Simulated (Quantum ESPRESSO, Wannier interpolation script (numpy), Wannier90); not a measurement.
# W: spin Hall conductivity from Wannier functions, part 2 of 2

Wanted: a Wannier model of W with spin–orbit coupling and its spin Hall conductivity.

Quantum ESPRESSO and Wannier90; PBE, plane waves, spinors with spin–orbit coupling; Wannier interpolation.

So far. Step 2 (The state with spin–orbit coupling): The run, held to time reversal, converged; its Fermi energy lies at 22.66 eV on this program's zero.

### 7. Check of the interpolation

Level of this step: PBE plane-wave DFT on spinors with spin-orbit coupling, PseudoDojo norm-conserving fully relativistic potentials; Wannier interpolation (Wannier90).

Before any sum the model is held against the path.

Contents of w.win:

```
(the same file with)
geninterp = true
```

Run with:

```sh
> OMP_NUM_THREADS=1 postw90.x w > geninterp.out
```

Output:

```text
[excerpt: banners, tables of k-points and intermediate centres left out]
                                    SYSTEM
                                    ------
                              Lattice Vectors (Ang)
                    a_1    -1.582345   1.582345   1.582345
                    a_2     1.582345  -1.582345   1.582345
                    a_3     1.582345   1.582345  -1.582345
                   Unit Cell Volume:      15.84760  (Ang^3)
                        Reciprocal-Space Vectors (Ang^-1)
                    b_1    -0.000000   1.985403   1.985403
                    b_2     1.985403  -0.000000   1.985403
                    b_3     1.985403   1.985403   0.000000
 *----------------------------------------------------------------------------*
 |   Site       Fractional Coordinate          Cartesian Coordinate (Ang)     |
 +----------------------------------------------------------------------------+
 | w    1   0.00000   0.00000   0.00000   |    0.00000   0.00000   0.00000    |
 *----------------------------------------------------------------------------*
 *-------------------------------- POSTW90 -----------------------------------*
 |  Number of Wannier Functions               :                18             |
 |  Number of electrons per state             :                 1             |
 |  Scissor shift applied to conduction bands :             0.000             |
 |  Number of valence bands                   :       not defined             |
 |  Fermi energy (eV)                         :             0.000             |
 |  Output verbosity (1=low, 5=high)          :                 1             |
 |  Timing Level (1=low, 5=high)              :                 1             |
 |  Optimisation (0=memory, 3=speed)          :                 3             |
[... cut ...]
 |  Global interpolation k-points defined     :                 F             |
 *----------------------------------------------------------------------------*
 *----------------------------------------------------------------------------*
 *------------------------Generic Band Interpolation--------------------------*
 |  Compute Properties at given k-points      :                 T             |
 |  Calculate band gradients                  :                 F             |
 |  Write data into a single file             :                 T             |
 *----------------------------------------------------------------------------*
 *---------------------------------- K-MESH ----------------------------------*
 +----------------------------------------------------------------------------+
 |                    Distance to Nearest-Neighbour Shells                    |
 |                    ------------------------------------                    |
 |          Shell             Distance (Ang^-1)          Multiplicity         |
 |          -----             -----------------          ------------         |
 +----------------------------------------------------------------------------+
 | The b-vectors are chosen automatically                                     |
 | The following shells are used:                       1                     |
 +----------------------------------------------------------------------------+
 |                        Shell   # Nearest-Neighbours                        |
 |                        -----   --------------------                        |
 |                          1              12                                 |
 +----------------------------------------------------------------------------+
 | Completeness relation is fully satisfied [Eq. (B1), PRB 56, 12847 (1997)]  |
 +----------------------------------------------------------------------------+
 |                  b_k Vectors (Ang^-1) and Weights (Ang^2)                  |
 |                  ----------------------------------------                  |
 |            No.         b_k(x)      b_k(y)      b_k(z)        w_b           |
 |            ---        --------------------------------     --------        |
 +----------------------------------------------------------------------------+
 |                           b_k Directions (Ang^-1)                          |
 |                           -----------------------                          |
 |            No.           x           y           z                         |
 |            ---        --------------------------------                     |
 +----------------------------------------------------------------------------+
 Reading restart information from file w.chk :
 written on   at 21:51:46 ... done
 *---------------------------------------------------------------------------*
 |                      Generic Band Interpolation routines                  |
 *---------------------------------------------------------------------------*
 |                                All done.                                  |
 *---------------------------------------------------------------------------*
 All done: postw90 exiting
```

Wannier model against the run's bands. The electronic bands at the labelled points (eV, zero at the Fermi level; # counts the bands kept):

| point | #3 | #4 | #5 | #6 | #7 | #8 | #9 | #10 |
| --- | --- | --- | --- | --- | --- | --- | --- | --- |
| Γ | -1.52 | -1.52 | -1.52 | -1.52 | -1.01 | -1.01 | 2.23 | 2.23 |
| halfway | -2.88 | -2.88 | -0.92 | -0.92 | -0.40 | -0.40 | 1.31 | 1.31 |
| H | -5.94 | -5.94 | 4.86 | 4.86 | 4.86 | 4.86 | 5.59 | 5.59 |
| halfway | -3.80 | -3.80 | -0.88 | -0.88 | 0.15 | 0.15 | 5.60 | 5.60 |
| N | -3.68 | -3.68 | 0.47 | 0.47 | 2.05 | 2.05 | 3.18 | 3.18 |
| halfway | -2.67 | -2.66 | -2.01 | -2.01 | 1.42 | 1.42 | 1.61 | 1.61 |
| Γ | -1.52 | -1.52 | -1.52 | -1.52 | -1.01 | -1.01 | 2.23 | 2.23 |
| halfway | -3.11 | -3.11 | -3.00 | -3.00 | 2.04 | 2.05 | 2.40 | 2.41 |
| P | -2.94 | -2.94 | -2.94 | -2.93 | 3.21 | 3.21 | 3.21 | 3.21 |
| halfway | -3.52 | -3.50 | -3.46 | -3.46 | 2.52 | 2.53 | 2.93 | 2.94 |
| H | -5.94 | -5.94 | 4.86 | 4.86 | 4.86 | 4.86 | 5.59 | 5.59 |

The same for DFT:

```
point     #3     #4     #5     #6     #7     #8    #9   #10
    Γ  -1.52  -1.52  -1.52  -1.52  -1.01  -1.01  2.23  2.23
    H  -5.94  -5.94   4.86   4.86   4.86   4.86  5.59  5.59
    N  -3.68  -3.68   0.47   0.47   2.05   2.05  3.07  3.07
    Γ  -1.52  -1.52  -1.52  -1.52  -1.01  -1.01  2.23  2.23
    P  -2.89  -2.89  -2.89  -2.89   3.24   3.24  3.24  3.24
    H  -5.94  -5.94   4.86   4.86   4.86   4.86  5.59  5.59
```

Numbers from this step:

```
miss along the path near the Fermi energy, r.m.s.  : 0.0128 eV
miss along the path near the Fermi energy, largest : 0.0467 eV
```

### 8. Interpolation on dense meshes

Now the model is summed over the zone. Several meshes show the convergence; the finer ones use the symmetry of the state to skip equivalent points.

A script takes Wannier90's subspace and gauge as they are, with no iterations of its own, and reads the exact spin matrices. Pairs of states closer than 0.02 eV are damped in the spin and orbital sums (the key broadening serves the optics alone). Meshes are rounded to multiples of the Wannier mesh, and the results are averaged over the point group, which imposes its zeros and equalities. The key l_leaves_out drops the listed p shells from the orbital operator. 

Contents of berry.in:

```
seed = w
model = wannier90
reduce_mesh = true
fermi_energy = 22.66284
temperature = 300
threads = 4
electrons = 6
meshes = 42 42 42  96 96 96  138 138 138
outer_window = 12.73 64.8
frozen_window = 12.73 25.66
l_leaves_out = 2  # p shells of the metals
broadening = 0.05
```

Run with:

```sh
> python berry.py berry.in
```

Output:

```text
Wannier interpolation of Berry-phase quantities

 bands 38, functions 18, k-points 216 (6 6 6), neighbours 12
 states in the outer window: 30 to 36; frozen: 4 to 12
 subspace: Omega_I = 16.6946 A^2 [...]; least singular value of the projections 4.18e-02; [...]; share on the trial orbitals 0.9707
 total spread 19.9495 A^2
   n      centre (A)                     spread (A^2)
   1   -0.8389   -0.0006    0.0001     1.1572
   2    0.0000    0.0000   -0.8389     1.1573
   3   -0.0001    0.0000   -0.8389     1.1573
   4    0.0000    0.0000    0.8389     1.1571
   5    0.8389    0.0004   -0.0001     1.1572
   6    0.8389   -0.0002    0.0000     1.1572
[...]
sums are averaged over 96 operations of the point group (48 with time reversal)
 Fermi level of the model for 6 electrons at 300 K: 22.5859 eV (-77 meV from the typed one)
 model ready after 4 s

 anomalous Hall conductivity at the Fermi level (S/cm)
   mesh            T = 0: yz          zx          xy    |  T: yz          zx          xy       seconds   points summed
   42   42   42          0.0         0.0         0.0  |         0.0         0.0         0.0       8.2     74088
   96   96   96          0.0         0.0         0.0  |         0.0         0.0         0.0       3.9     31320
  138  138  138          0.0         0.0         0.0  |         0.0         0.0         0.0       9.4     78624
 mesh 42 42 42: spin Hall z:xy x:yz y:zx    -823.0    -823.0    -823.0; orbital    4488.2    4488.2    4488.2; Nernst   0.000   0.000   0.000
 mesh 96 96 96: spin Hall z:xy x:yz y:zx    -824.9    -824.9    -824.9; orbital    4486.7    4486.7    4486.7; Nernst   0.000   0.000   0.000
 mesh 138 138 138: spin Hall z:xy x:yz y:zx    -824.2    -824.2    -824.2; orbital    4487.2    4487.2    4487.2; Nernst   0.000   0.000   0.000
 largest part removed by the averaging on the shifted mesh 42 42 42 (noise of model and mesh): ahc 0, shc 2, ohc 12

 at the Fermi level, T = 300 K: states below 6.000, density of states 0.374 /eV a cell
[...]
plasma energies xx yy zz (eV):    6.874    6.874    6.874
[...]
spin Hall conductivity ((hbar/e) S/cm); rows current, columns field
   x         0.0        0.0        0.0
             0.0        0.0     -824.2
             0.0      824.2        0.0
   y         0.0        0.0      824.2
             0.0        0.0        0.0
          -824.2        0.0        0.0
   z         0.0     -824.2        0.0
           824.2        0.0        0.0
             0.0        0.0        0.0
 orbital (atom-centred) Hall conductivity ((hbar/e) S/cm); rows current, columns field
   x         0.0        0.0        0.0
             0.0        0.0     4487.2
             0.0    -4487.2        0.0
   y         0.0        0.0    -4487.2
             0.0        0.0        0.0
          4487.2        0.0        0.0
   z         0.0     4487.2        0.0
         -4487.2        0.0        0.0
             0.0        0.0        0.0
[...]
done after 26 s
```

It took 26 s on 4 threads; peak memory 0.33 GiB.

Counting electrons on the dense mesh moves the Fermi energy by -77 meV from the typed one; the mesh and smearing of the self-consistent run and the miss of the model all enter. All sums of the script use the moved value.

The model follows the run's bands within 1.5 eV of the Fermi energy to 13 meV r.m.s. and 47 meV at worst, inside the 50 and 400 meV that were set as limits.

On the meshes from coarse to fine the spin Hall component z:xy at 300 K reads -823, -825 and -824 (hbar/e) S/cm. The last step changes it by under 1 %, so at the Fermi energy the sum has settled for this model.

T = 300 K, mesh [138, 138, 138]. The spin Hall conductivity, z:xy = x:yz = y:zx by shift of the Fermi energy, zero at the neutral filling:

```
shift of the Fermi energy (eV)  spin Hall conductivity, z:xy = x:yz = y:zx ((hbar/e) S/cm)
                         -1.50                                                        -561
                         -1.35                                                        -764
                         -1.20                                                        -906
                         -1.05                                                       -1009
                         -0.95                                                       -1068
                         -0.80                                                       -1105
                         -0.65                                                       -1064
                         -0.50                                                       -1014
                         -0.35                                                        -960
                         -0.20                                                        -903
                         -0.05                                                        -844
                          0.00                                                        -824
                          0.05                                                        -806
                          0.20                                                        -738
                          0.35                                                        -636
                          0.50                                                        -546
                          0.65                                                        -475
                          0.80                                                        -420
                          0.95                                                        -378
                          1.05                                                        -355
                          1.20                                                        -327
                          1.35                                                        -305
                          1.50                                                        -283
```

### 9. Spin Hall conductivity by postw90

postw90 gives one component by its own formula, as a check of size and sign.

Contents of w.win:

```
(the same file with)
berry = true
berry_task = shc
shc_method = qiao
berry_kmesh = 30 30 30
shc_alpha = 1
shc_beta = 2
shc_gamma = 3
kubo_adpt_smr = false
kubo_smr_fixed_en_width = 0.1
fermi_energy_min = 21.6628
fermi_energy_max = 23.6628
fermi_energy_step = 0.1
```

Run with:

```sh
> OMP_NUM_THREADS=1 mpirun -n 4 postw90.x w > shc.out
```

Output:

```text
[excerpt: banners, tables of k-points and intermediate centres left out]
                                    SYSTEM
                                    ------
                              Lattice Vectors (Ang)
                    a_1    -1.582345   1.582345   1.582345
                    a_2     1.582345  -1.582345   1.582345
                    a_3     1.582345   1.582345  -1.582345
                   Unit Cell Volume:      15.84760  (Ang^3)
                        Reciprocal-Space Vectors (Ang^-1)
                    b_1    -0.000000   1.985403   1.985403
                    b_2     1.985403  -0.000000   1.985403
                    b_3     1.985403   1.985403   0.000000
 *----------------------------------------------------------------------------*
 |   Site       Fractional Coordinate          Cartesian Coordinate (Ang)     |
 +----------------------------------------------------------------------------+
 | w    1   0.00000   0.00000   0.00000   |    0.00000   0.00000   0.00000    |
 *----------------------------------------------------------------------------*
 *-------------------------------- POSTW90 -----------------------------------*
 |  Number of Wannier Functions               :                18             |
 |  Number of electrons per state             :                 1             |
 |  Scissor shift applied to conduction bands :             0.000             |
 |  Number of valence bands                   :       not defined             |
 |  Fermi energy     :      21 steps from   21.663 to   23.663 eV             |
 |  Output verbosity (1=low, 5=high)          :                 1             |
 |  Timing Level (1=low, 5=high)              :                 1             |
 |  Optimisation (0=memory, 3=speed)          :                 3             |
[... cut ...]
 +----------------------------------------------------------------------------+
 | Completeness relation is fully satisfied [Eq. (B1), PRB 56, 12847 (1997)]  |
 +----------------------------------------------------------------------------+
 |                  b_k Vectors (Ang^-1) and Weights (Ang^2)                  |
 |                  ----------------------------------------                  |
 |            No.         b_k(x)      b_k(y)      b_k(z)        w_b           |
 |            ---        --------------------------------     --------        |
 +----------------------------------------------------------------------------+
 |                           b_k Directions (Ang^-1)                          |
 |                           -----------------------                          |
 |            No.           x           y           z                         |
 |            ---        --------------------------------                     |
 +----------------------------------------------------------------------------+
 Reading restart information from file w.chk :
 written on   at 21:51:46 ... done
 Reading overlaps from w.mmn in get_AA_R
 Reading spin matrices from w.spn in get_SS_R : Created
 Reading spin matrices from w.spn in get_SHC_R : Created
 Reading overlaps from w.mmn in get_SHC_R
 Properties calculated in module  b e r r y
   * Spin Hall Conductivity
     Qiao's SHC (Phys.Rev.B 98.214402)
     Fermi energy scan
 Calculation started
 Interpolation grid: 30 30 30
 Using fixed smearing
       fixed smearing width    0.100 eV
 Output data files related to Spin Hall conductivity:
   * w-shc-fermiscan.dat
 All done: postw90 exiting
```

T = 0 K, mesh [30, 30, 30]. Spin Hall conductivity, z:xy against shift of the Fermi energy, zero at the Fermi energy typed for the model:

| shift of the Fermi energy (eV) | spin Hall conductivity, z:xy ((hbar/e) S/cm) |
| --- | --- |
| -1.000 | -1063 |
| -0.900 | -1102 |
| -0.800 | -1080 |
| -0.700 | -1021 |
| -0.600 | -1001 |
| -0.500 | -952 |
| -0.400 | -923 |
| -0.300 | -908 |
| -0.200 | -901 |
| -0.100 | -818 |
| 0.000 | -770 |
| 0.100 | -688 |
| 0.200 | -655 |
| 0.300 | -663 |
| 0.400 | -531 |
| 0.500 | -487 |
| 0.600 | -437 |
| 0.700 | -393 |
| 0.800 | -361 |
| 0.900 | -347 |
| 1.000 | -326 |

The scan is centred on the Fermi energy typed for the model. At zero temperature and on this coarse mesh it is a rough check: at zero shift it gives -770, and the dense sum at 300 K gave -824 for this component, at a Fermi energy moved by -77 meV. The two also damp close pairs of states differently (0.1 and 0.02 eV), which matters where spin–orbit splittings are that small.

### 10. A check by hand

The volume an atom is 15.85 Å³, and its cube root, d = 2.51 Å, serves as a length scale. One conductance quantum over that length gives (e²/h)/d = 3.874×10⁻⁵ S / 2.51×10⁻⁸ cm = 1543 S/cm. The computed -824 (ħ/e) × S/cm is -0.53 of that. For a sample with a resistivity of 50 μΩ cm (σ = 2×10⁴ S/cm, a value assumed for the example) the spin Hall angle, θ = (2e/ħ) σ_s/σ, would be 2 × -824/20000 = -8.2 %; authors who leave out the factor 2 quote half of that.

### 11. Results

```yaml
spin_hall_conductivity_z_xy_spin_current_field_at_300_k: -824 (hbar/e) S/cm
wannier_functions: 18, miss along the path 13 meV r.m.s. near the Fermi energy
```

The spin Hall conductivity z:xy is -824 (hbar/e) S/cm, a sizeable value. Within ±1.0 eV this spin Hall component is largest in size, about -1105, with the Fermi energy shifted by -0.80 eV; away from zero shift the mesh wasn't checked. Along the transition series the intrinsic spin Hall conductivity tends to be negative up to about seven s and d electrons an atom and positive beyond, following the sign of L·S. This crystal has 6, and its sign follows the trend. Only the intrinsic part is computed; wherever there are carriers, scattering adds side-jump and skew parts of either sign.

[Logs and program files are shortened in this print: banners, set-up blocks, solver, clock and traceback lines can be left out without a mark of their own.]

[Logs are printed without paths, hosts, clocks, repeated set-up lines and the standing remarks that a program may print on its own settings, such as how far it seeks lower states.]

[Hosts, paths, dates, database ids (printed as entryN), source tags and the programs' standing remarks are cut or masked in the printed files.]

[Where a cell is said to come from a database of computed structures, the database is the Materials Project.]

[Lattice constants of own cells that a recipe calls measured were typed without a cited source.]

[This study's Quantum ESPRESSO runs used version 7.5.]
